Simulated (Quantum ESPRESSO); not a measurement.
# The (100) face of CsCl-type BaZn (slab Ba2Zn3): surface electronic structure, part 2 of 10

How far below the vacuum do the levels of the (100) face of CsCl-type BaZn (slab Ba2Zn3) lie, and where along the normal do they sit? Spin–orbit coupling is left out of the bands unless a step names it.

Quantum ESPRESSO 7.5; DFT, LDA, plane waves, ultrasoft GBRV pseudopotentials, scalar-relativistic.

So far. Step 2 (The crystal that the slab is cut from: self-consistent …): The run ends at a pressure of -2.49 GPa.

### 3. The crystal that the slab is cut from: levels for the DOS

The levels for the density of states are solved on the fixed potential, without another SCF cycle.

nscf.in reads:

```
&control
  calculation = 'nscf'
  prefix = 'pes'
  outdir = './tmp'
  pseudo_dir = './pp'
  verbosity = 'high'
/
&system
  ibrav = 0
  nat = 2
  ntyp = 2
  ecutwfc = 40.0
  ecutrho = 200.0
  occupations = 'smearing'
  nbnd = 27
  smearing = 'fd'
  degauss = 0.00367
/
&electrons
  conv_thr = 1.2e-08
  mixing_beta = 0.5
  electron_maxstep = 120
  diago_full_acc = .true.
/
ATOMIC_SPECIES
Ba 137.3270 ba_lda_v1.uspp.F.UPF
Zn 65.3800 zn_lda_v1.uspp.F.UPF
CELL_PARAMETERS angstrom
 4.078513340 0.000000000 0.000000000
 0.000000000 4.078513340 0.000000000
 0.000000000 0.000000000 4.078513340
ATOMIC_POSITIONS crystal
Ba 0.000000000 0.000000000 0.000000000
Zn 0.500000000 0.500000000 0.500000000
K_POINTS automatic
12 12 12 0 0 0
```

On the command line:

```sh
OMP_NUM_THREADS=1 mpirun -n 4 pw.x -nk 4 -in nscf.in > nscf.out
```

The program printed:

```text
[banner, memory and clock lines left out]
Program PWSCF v.7.5 starts

          URL

     Atomic positions and unit cell read from directory:
     ./tmp/pes.save/

     Message from routine setup:
     using ibrav=0 with symmetry is DISCOURAGED, use correct ibrav instead

     G-vector sticks info

     bravais-lattice index     =            0
     lattice parameter (alat)  =       7.7073  a.u.
     unit-cell volume          =     457.8279 (a.u.)^3
     number of atoms/cell      =            2
     number of atomic types    =            2
     number of electrons       =        30.00
     number of Kohn-Sham states=           27
     kinetic-energy cutoff     =      40.0000  Ry
     charge density cutoff     =     200.0000  Ry
     Exchange-correlation= SLA  PZ   NOGX NOGC
                           (   1   1   0   0   0   0   0)

     celldm(1)=   7.707273  celldm(2)=   0.000000  celldm(3)=   0.000000
     celldm(4)=   0.000000  celldm(5)=   0.000000  celldm(6)=   0.000000

     crystal axes: (cart. coord. in units of alat)
               a(1) = (   1.000000   0.000000   0.000000 )
               a(2) = (   0.000000   1.000000   0.000000 )
               a(3) = (   0.000000   0.000000   1.000000 )

     reciprocal axes: (cart. coord. in units 2 pi/alat)
               b(1) = (  1.000000  0.000000  0.000000 )
               b(2) = (  0.000000  1.000000  0.000000 )
               b(3) = (  0.000000  0.000000  1.000000 )

     PseudoPot. # 1 for Ba read from file:
     ./pp/ba_lda_v1.uspp.F.UPF
     Pseudo is Ultrasoft + core correction, Zval = 10.0
     Generated by new atomic code, or converted to UPF format
     Using radial grid of  907 points,  7 beta functions with:
                l(1) =   0
                l(2) =   0
                l(3) =   1
                l(4) =   1
                l(5) =   2
                l(6) =   2
                l(7) =   3
     Q(r) pseudized with  6 coefficients,  rinner =    1.700   1.700   1.700
                                                       1.700   1.700   1.700
                                                       1.700

     PseudoPot. # 2 for Zn read from file:
     ./pp/zn_lda_v1.uspp.F.UPF
     Pseudo is Ultrasoft, Zval = 20.0
     Generated by new atomic code, or converted to UPF format
     Using radial grid of  943 points,  6 beta functions with:
                l(1) =   0
                l(2) =   0
                l(3) =   1
                l(4) =   1
                l(5) =   2
                l(6) =   2
     Q(r) pseudized with  8 coefficients,  rinner =    1.100   1.100   1.100
                                                       1.100   1.100

     atomic species   valence    mass     pseudopotential
     Ba               10.00   137.32700     Ba( 1.00)
     Zn               20.00    65.38000     Zn( 1.00)

     48 Sym. Ops., with inversion, found

                                    s                        frac. trans.

      isym =  1     identity

 cryst.   s( 1) = (     1          0          0      )
                  (     0          1          0      )
                  (     0          0          1      )

 cart.    s( 1) = (  1.0000000  0.0000000  0.0000000 )
                  (  0.0000000  1.0000000  0.0000000 )
                  (  0.0000000  0.0000000  1.0000000 )

      isym =  2     180 deg rotation - cart. axis [0,0,1]

 cryst.   s( 2) = (    -1          0          0      )
                  (     0         -1          0      )
                  (     0          0          1      )

 cart.    s( 2) = ( -1.0000000  0.0000000  0.0000000 )
                  (  0.0000000 -1.0000000  0.0000000 )
                  (  0.0000000  0.0000000  1.0000000 )

      isym =  3     180 deg rotation - cart. axis [0,1,0]

 cryst.   s( 3) = (    -1          0          0      )
                  (     0          1          0      )
                  (     0          0         -1      )

 cart.    s( 3) = ( -1.0000000  0.0000000  0.0000000 )
                  (  0.0000000  1.0000000  0.0000000 )
                  (  0.0000000  0.0000000 -1.0000000 )

      isym =  4     180 deg rotation - cart. axis [1,0,0]

 cryst.   s( 4) = (     1          0          0      )
                  (     0         -1          0      )
                  (     0          0         -1      )

 cart.    s( 4) = (  1.0000000  0.0000000  0.0000000 )
                  (  0.0000000 -1.0000000  0.0000000 )
                  (  0.0000000  0.0000000 -1.0000000 )

      isym =  5     180 deg rotation - cart. axis [1,1,0]

 cryst.   s( 5) = (     0          1          0      )
[...]
cart.    s( 5) = (  0.0000000  1.0000000  0.0000000 )
[...]
isym =  6     180 deg rotation - cart. axis [1,-1,0]

 cryst.   s( 6) = (     0         -1          0      )
[...]
cart.    s( 6) = (  0.0000000 -1.0000000  0.0000000 )
[...]
isym =  7      90 deg rotation - cart. axis [0,0,-1]

 cryst.   s( 7) = (     0         -1          0      )
[...]
cart.    s( 7) = (  0.0000000  1.0000000  0.0000000 )
[...]
isym =  8      90 deg rotation - cart. axis [0,0,1]

 cryst.   s( 8) = (     0          1          0      )
[...]
cart.    s( 8) = (  0.0000000 -1.0000000  0.0000000 )
[...]
isym =  9     180 deg rotation - cart. axis [1,0,1]

 cryst.   s( 9) = (     0          0          1      )
[...]
cart.    s( 9) = (  0.0000000  0.0000000  1.0000000 )
[...]
isym = 10     180 deg rotation - cart. axis [-1,0,1]

 cryst.   s(10) = (     0          0         -1      )
[...]
cart.    s(10) = (  0.0000000  0.0000000 -1.0000000 )
[...]
isym = 11      90 deg rotation - cart. axis [0,1,0]

 cryst.   s(11) = (     0          0         -1      )
[...]
cart.    s(11) = (  0.0000000  0.0000000  1.0000000 )
[...]
isym = 12      90 deg rotation - cart. axis [0,-1,0]

 cryst.   s(12) = (     0          0          1      )
[...]
cart.    s(12) = (  0.0000000  0.0000000 -1.0000000 )
[...]
isym = 13     180 deg rotation - cart. axis [0,1,1]

 cryst.   s(13) = (    -1          0          0      )
[...]
cart.    s(13) = ( -1.0000000  0.0000000  0.0000000 )
[...]
isym = 14     180 deg rotation - cart. axis [0,1,-1]

 cryst.   s(14) = (    -1          0          0      )
[...]
cart.    s(14) = ( -1.0000000  0.0000000  0.0000000 )
[...]
14.8482  14.8482  15.6888

     occupation numbers
     1.0000   1.0000   1.0000   1.0000   1.0000   1.0000   1.0000   1.0000
     1.0000   1.0000   1.0000   1.0000   1.0000   1.0000   0.0000   0.0000
     0.0000   0.0000   0.0000   0.0000   0.0000   0.0000   0.0000   0.0000
     0.0000   0.0000   0.0000

          k = 0.0000 0.0000 0.0833 (  1951 PWs)   bands (ev):

  -117.0742 -71.6916 -71.6916 -71.6916 -20.1595  -5.1193  -5.0674  -5.0674
     1.0975   1.1024   1.1611   1.1611   1.1614   2.8712   8.6752   8.6934
    11.4326  11.4592  11.4592  13.1216  13.3227  13.3227  14.7183  14.7694
    14.9413  14.9413  15.6714

     occupation numbers
     1.0000   1.0000   1.0000   1.0000   1.0000   1.0000   1.0000   1.0000
     1.0000   1.0000   1.0000   1.0000   1.0000   1.0000   0.0000   0.0000
     0.0000   0.0000   0.0000   0.0000   0.0000   0.0000   0.0000   0.0000
     0.0000   0.0000   0.0000

          k = 0.0000 0.0000 0.1667 (  1963 PWs)   bands (ev):

  -117.0742 -71.6916 -71.6916 -71.6916 -20.1514  -5.2468  -5.0569  -5.0569
     1.1006   1.1187   1.1617   1.1617   1.1625   3.1293   8.5556   8.7811
    10.9718  10.9718  11.1232  13.1638  13.7107  13.7107  14.3745  15.1898
    15.1898  15.4488  15.6224

     occupation numbers
     1.0000   1.0000   1.0000   1.0000   1.0000   1.0000   1.0000   1.0000
[...]
0.0000   0.0000   0.0000

          k = 0.0000 0.0000 0.2500 (  1956 PWs)   bands (ev):

[...]
15.4993  15.5520  16.0191

     occupation numbers
[...]
0.0000   0.0000   0.0000

          k = 0.0000 0.0000 0.3333 (  1964 PWs)   bands (ev):

[...]
15.7596  15.7596  15.8275

     occupation numbers
[...]
0.0000   0.0000   0.0000

          k = 0.0000 0.0000 0.4167 (  1960 PWs)   bands (ev):

[...]
15.4180  15.9144  15.9144

     occupation numbers
[...]
0.0000   0.0000   0.0000

          k = 0.0000 0.0000-0.5000 (  1936 PWs)   bands (ev):

[...]
15.3957  15.9633  15.9633

     occupation numbers
[...]
0.0000   0.0000   0.0000

          k = 0.0000 0.0833 0.0833 (  1947 PWs)   bands (ev):

[...]
15.0119  15.1680  15.6497

     occupation numbers
[...]
k = 0.0000 0.0833 0.1667 (  1948 PWs)   bands (ev):

[...]
occupation numbers
[...]
k = 0.0000 0.0833 0.2500 (  1955 PWs)   bands (ev):

[...]
occupation numbers
[...]
k = 0.0000 0.0833 0.3333 (  1956 PWs)   bands (ev):

[...]
occupation numbers
[...]
k = 0.0000 0.0833 0.4167 (  1963 PWs)   bands (ev):

[...]
occupation numbers
[...]
k = 0.0000 0.0833-0.5000 (  1956 PWs)   bands (ev):

[...]
occupation numbers
[...]
k = 0.0000 0.1667 0.1667 (  1949 PWs)   bands (ev):

[...]
occupation numbers
[...]
k = 0.0000 0.1667 0.2500 (  1950 PWs)   bands (ev):

[...]
occupation numbers
[...]
k = 0.0000 0.1667 0.3333 (  1957 PWs)   bands (ev):

[...]
occupation numbers
[...]
k = 0.0000 0.1667 0.4167 (  1961 PWs)   bands (ev):

[...]
k = 0.0000 0.1667-0.5000 (  1960 PWs)   bands (ev):

[...]
k = 0.0000 0.2500 0.2500 (  1967 PWs)   bands (ev):

[...]
k = 0.0000 0.2500-0.5000 (  1942 PWs)   bands (ev):

[...]
k = 0.0000 0.3333-0.5000 (  1962 PWs)   bands (ev):

[...]
k = 0.0000 0.4167-0.5000 (  1958 PWs)   bands (ev):

[...]
k = 0.0000-0.5000-0.5000 (  1956 PWs)   bands (ev):

[...]
k = 0.0833 0.0833-0.5000 (  1962 PWs)   bands (ev):

[...]
k = 0.0833 0.1667-0.5000 (  1954 PWs)   bands (ev):

[...]
k = 0.0833 0.2500-0.5000 (  1958 PWs)   bands (ev):

[...]
k = 0.0833 0.3333-0.5000 (  1956 PWs)   bands (ev):

[...]
k = 0.0833 0.4167-0.5000 (  1970 PWs)   bands (ev):

[...]
k = 0.0833-0.5000-0.5000 (  1976 PWs)   bands (ev):

[...]
k = 0.1667 0.1667-0.5000 (  1946 PWs)   bands (ev):

[...]
k = 0.1667 0.2500-0.5000 (  1962 PWs)   bands (ev):

[...]
k = 0.1667 0.3333-0.5000 (  1964 PWs)   bands (ev):

[...]
k = 0.1667 0.4167-0.5000 (  1972 PWs)   bands (ev):

[...]
k = 0.1667-0.5000-0.5000 (  1980 PWs)   bands (ev):

[...]
k = 0.2500 0.2500 0.4167 (  1963 PWs)   bands (ev):

[...]
k = 0.2500 0.2500-0.5000 (  1952 PWs)   bands (ev):

[...]
k = 0.2500 0.3333 0.3333 (  1954 PWs)   bands (ev):

[...]
k = 0.2500 0.3333 0.4167 (  1957 PWs)   bands (ev):

[...]
k = 0.2500 0.3333-0.5000 (  1956 PWs)   bands (ev):

[...]
k = 0.2500 0.4167 0.4167 (  1950 PWs)   bands (ev):

[...]
k = 0.2500 0.4167-0.5000 (  1958 PWs)   bands (ev):

[...]
k = 0.2500-0.5000-0.5000 (  1972 PWs)   bands (ev):

[...]
k = 0.3333 0.3333 0.3333 (  1944 PWs)   bands (ev):

[...]
k = 0.3333 0.3333 0.4167 (  1955 PWs)   bands (ev):

[...]
k = 0.3333 0.3333-0.5000 (  1956 PWs)   bands (ev):

[...]
occupation numbers
[...]
k = 0.3333 0.4167 0.4167 (  1949 PWs)   bands (ev):

[...]
occupation numbers
[...]
k = 0.3333 0.4167-0.5000 (  1942 PWs)   bands (ev):

[...]
occupation numbers
[...]
k = 0.3333-0.5000-0.5000 (  1936 PWs)   bands (ev):

[...]
occupation numbers
[...]
k = 0.4167 0.4167 0.4167 (  1932 PWs)   bands (ev):

[...]
15.7158  15.7158  15.8967

     occupation numbers
[...]
0.0000   0.0000   0.0000

          k = 0.4167 0.4167-0.5000 (  1936 PWs)   bands (ev):

[...]
15.6989  15.7430  15.7971

     occupation numbers
[...]
0.0000   0.0000   0.0000

          k = 0.4167-0.5000-0.5000 (  1936 PWs)   bands (ev):

[...]
15.7901  15.8522  15.8522

     occupation numbers
[...]
1.0000   1.0000   1.0000   1.0000   1.0000   1.0000   1.0000   1.0000
     1.0000   0.0000   0.0000   0.0000   0.0000   0.0000   0.0000   0.0000
     0.0000   0.0000   0.0000

          k =-0.5000-0.5000-0.5000 (  1904 PWs)   bands (ev):

  -117.0743 -71.6917 -71.6917 -71.6917 -20.0343  -5.5039  -5.5039  -5.5039
     1.1632   1.1632   1.1632   1.2197   1.2197   6.1552   6.9419   6.9419
     6.9419  13.6465  13.6465  13.6465  14.8875  14.8875  15.7773  15.7773
    15.7773  16.0351  16.0351

     occupation numbers
     1.0000   1.0000   1.0000   1.0000   1.0000   1.0000   1.0000   1.0000
     1.0000   1.0000   1.0000   1.0000   1.0000   1.0000   1.0000   1.0000
     1.0000   0.0000   0.0000   0.0000   0.0000   0.0000   0.0000   0.0000
     0.0000   0.0000   0.0000

     the Fermi energy is     8.1317 ev
     (compare with:     8.1090 eV, computed in scf)

     XML data file, pseudopotentials, collected wavefunctions

                                        0.00s GPU  (     830 calls)
```

Run time: 7 s. Hardware: 4 MPI ranks of Intel Xeon 6975P-C (Granite Rapids), shared host; 27 s of CPU time.

This step gave:

```
Fermi energy : 8.132 eV
```

[end of part 2 of 10]

[Logs are printed without paths, hosts, clocks, repeated set-up lines and the standing remarks that a program may print on its own settings, such as how far it seeks lower states.]

[Hosts, paths, dates, database ids (printed as entryN), source tags and the programs' standing remarks are cut or masked in the printed files.]

[Maps of the electrostatic potential energy from the unnamed code leave out the sawtooth potential of an applied field or a dipole correction, so their vacuum need not be flat; work functions include it.]
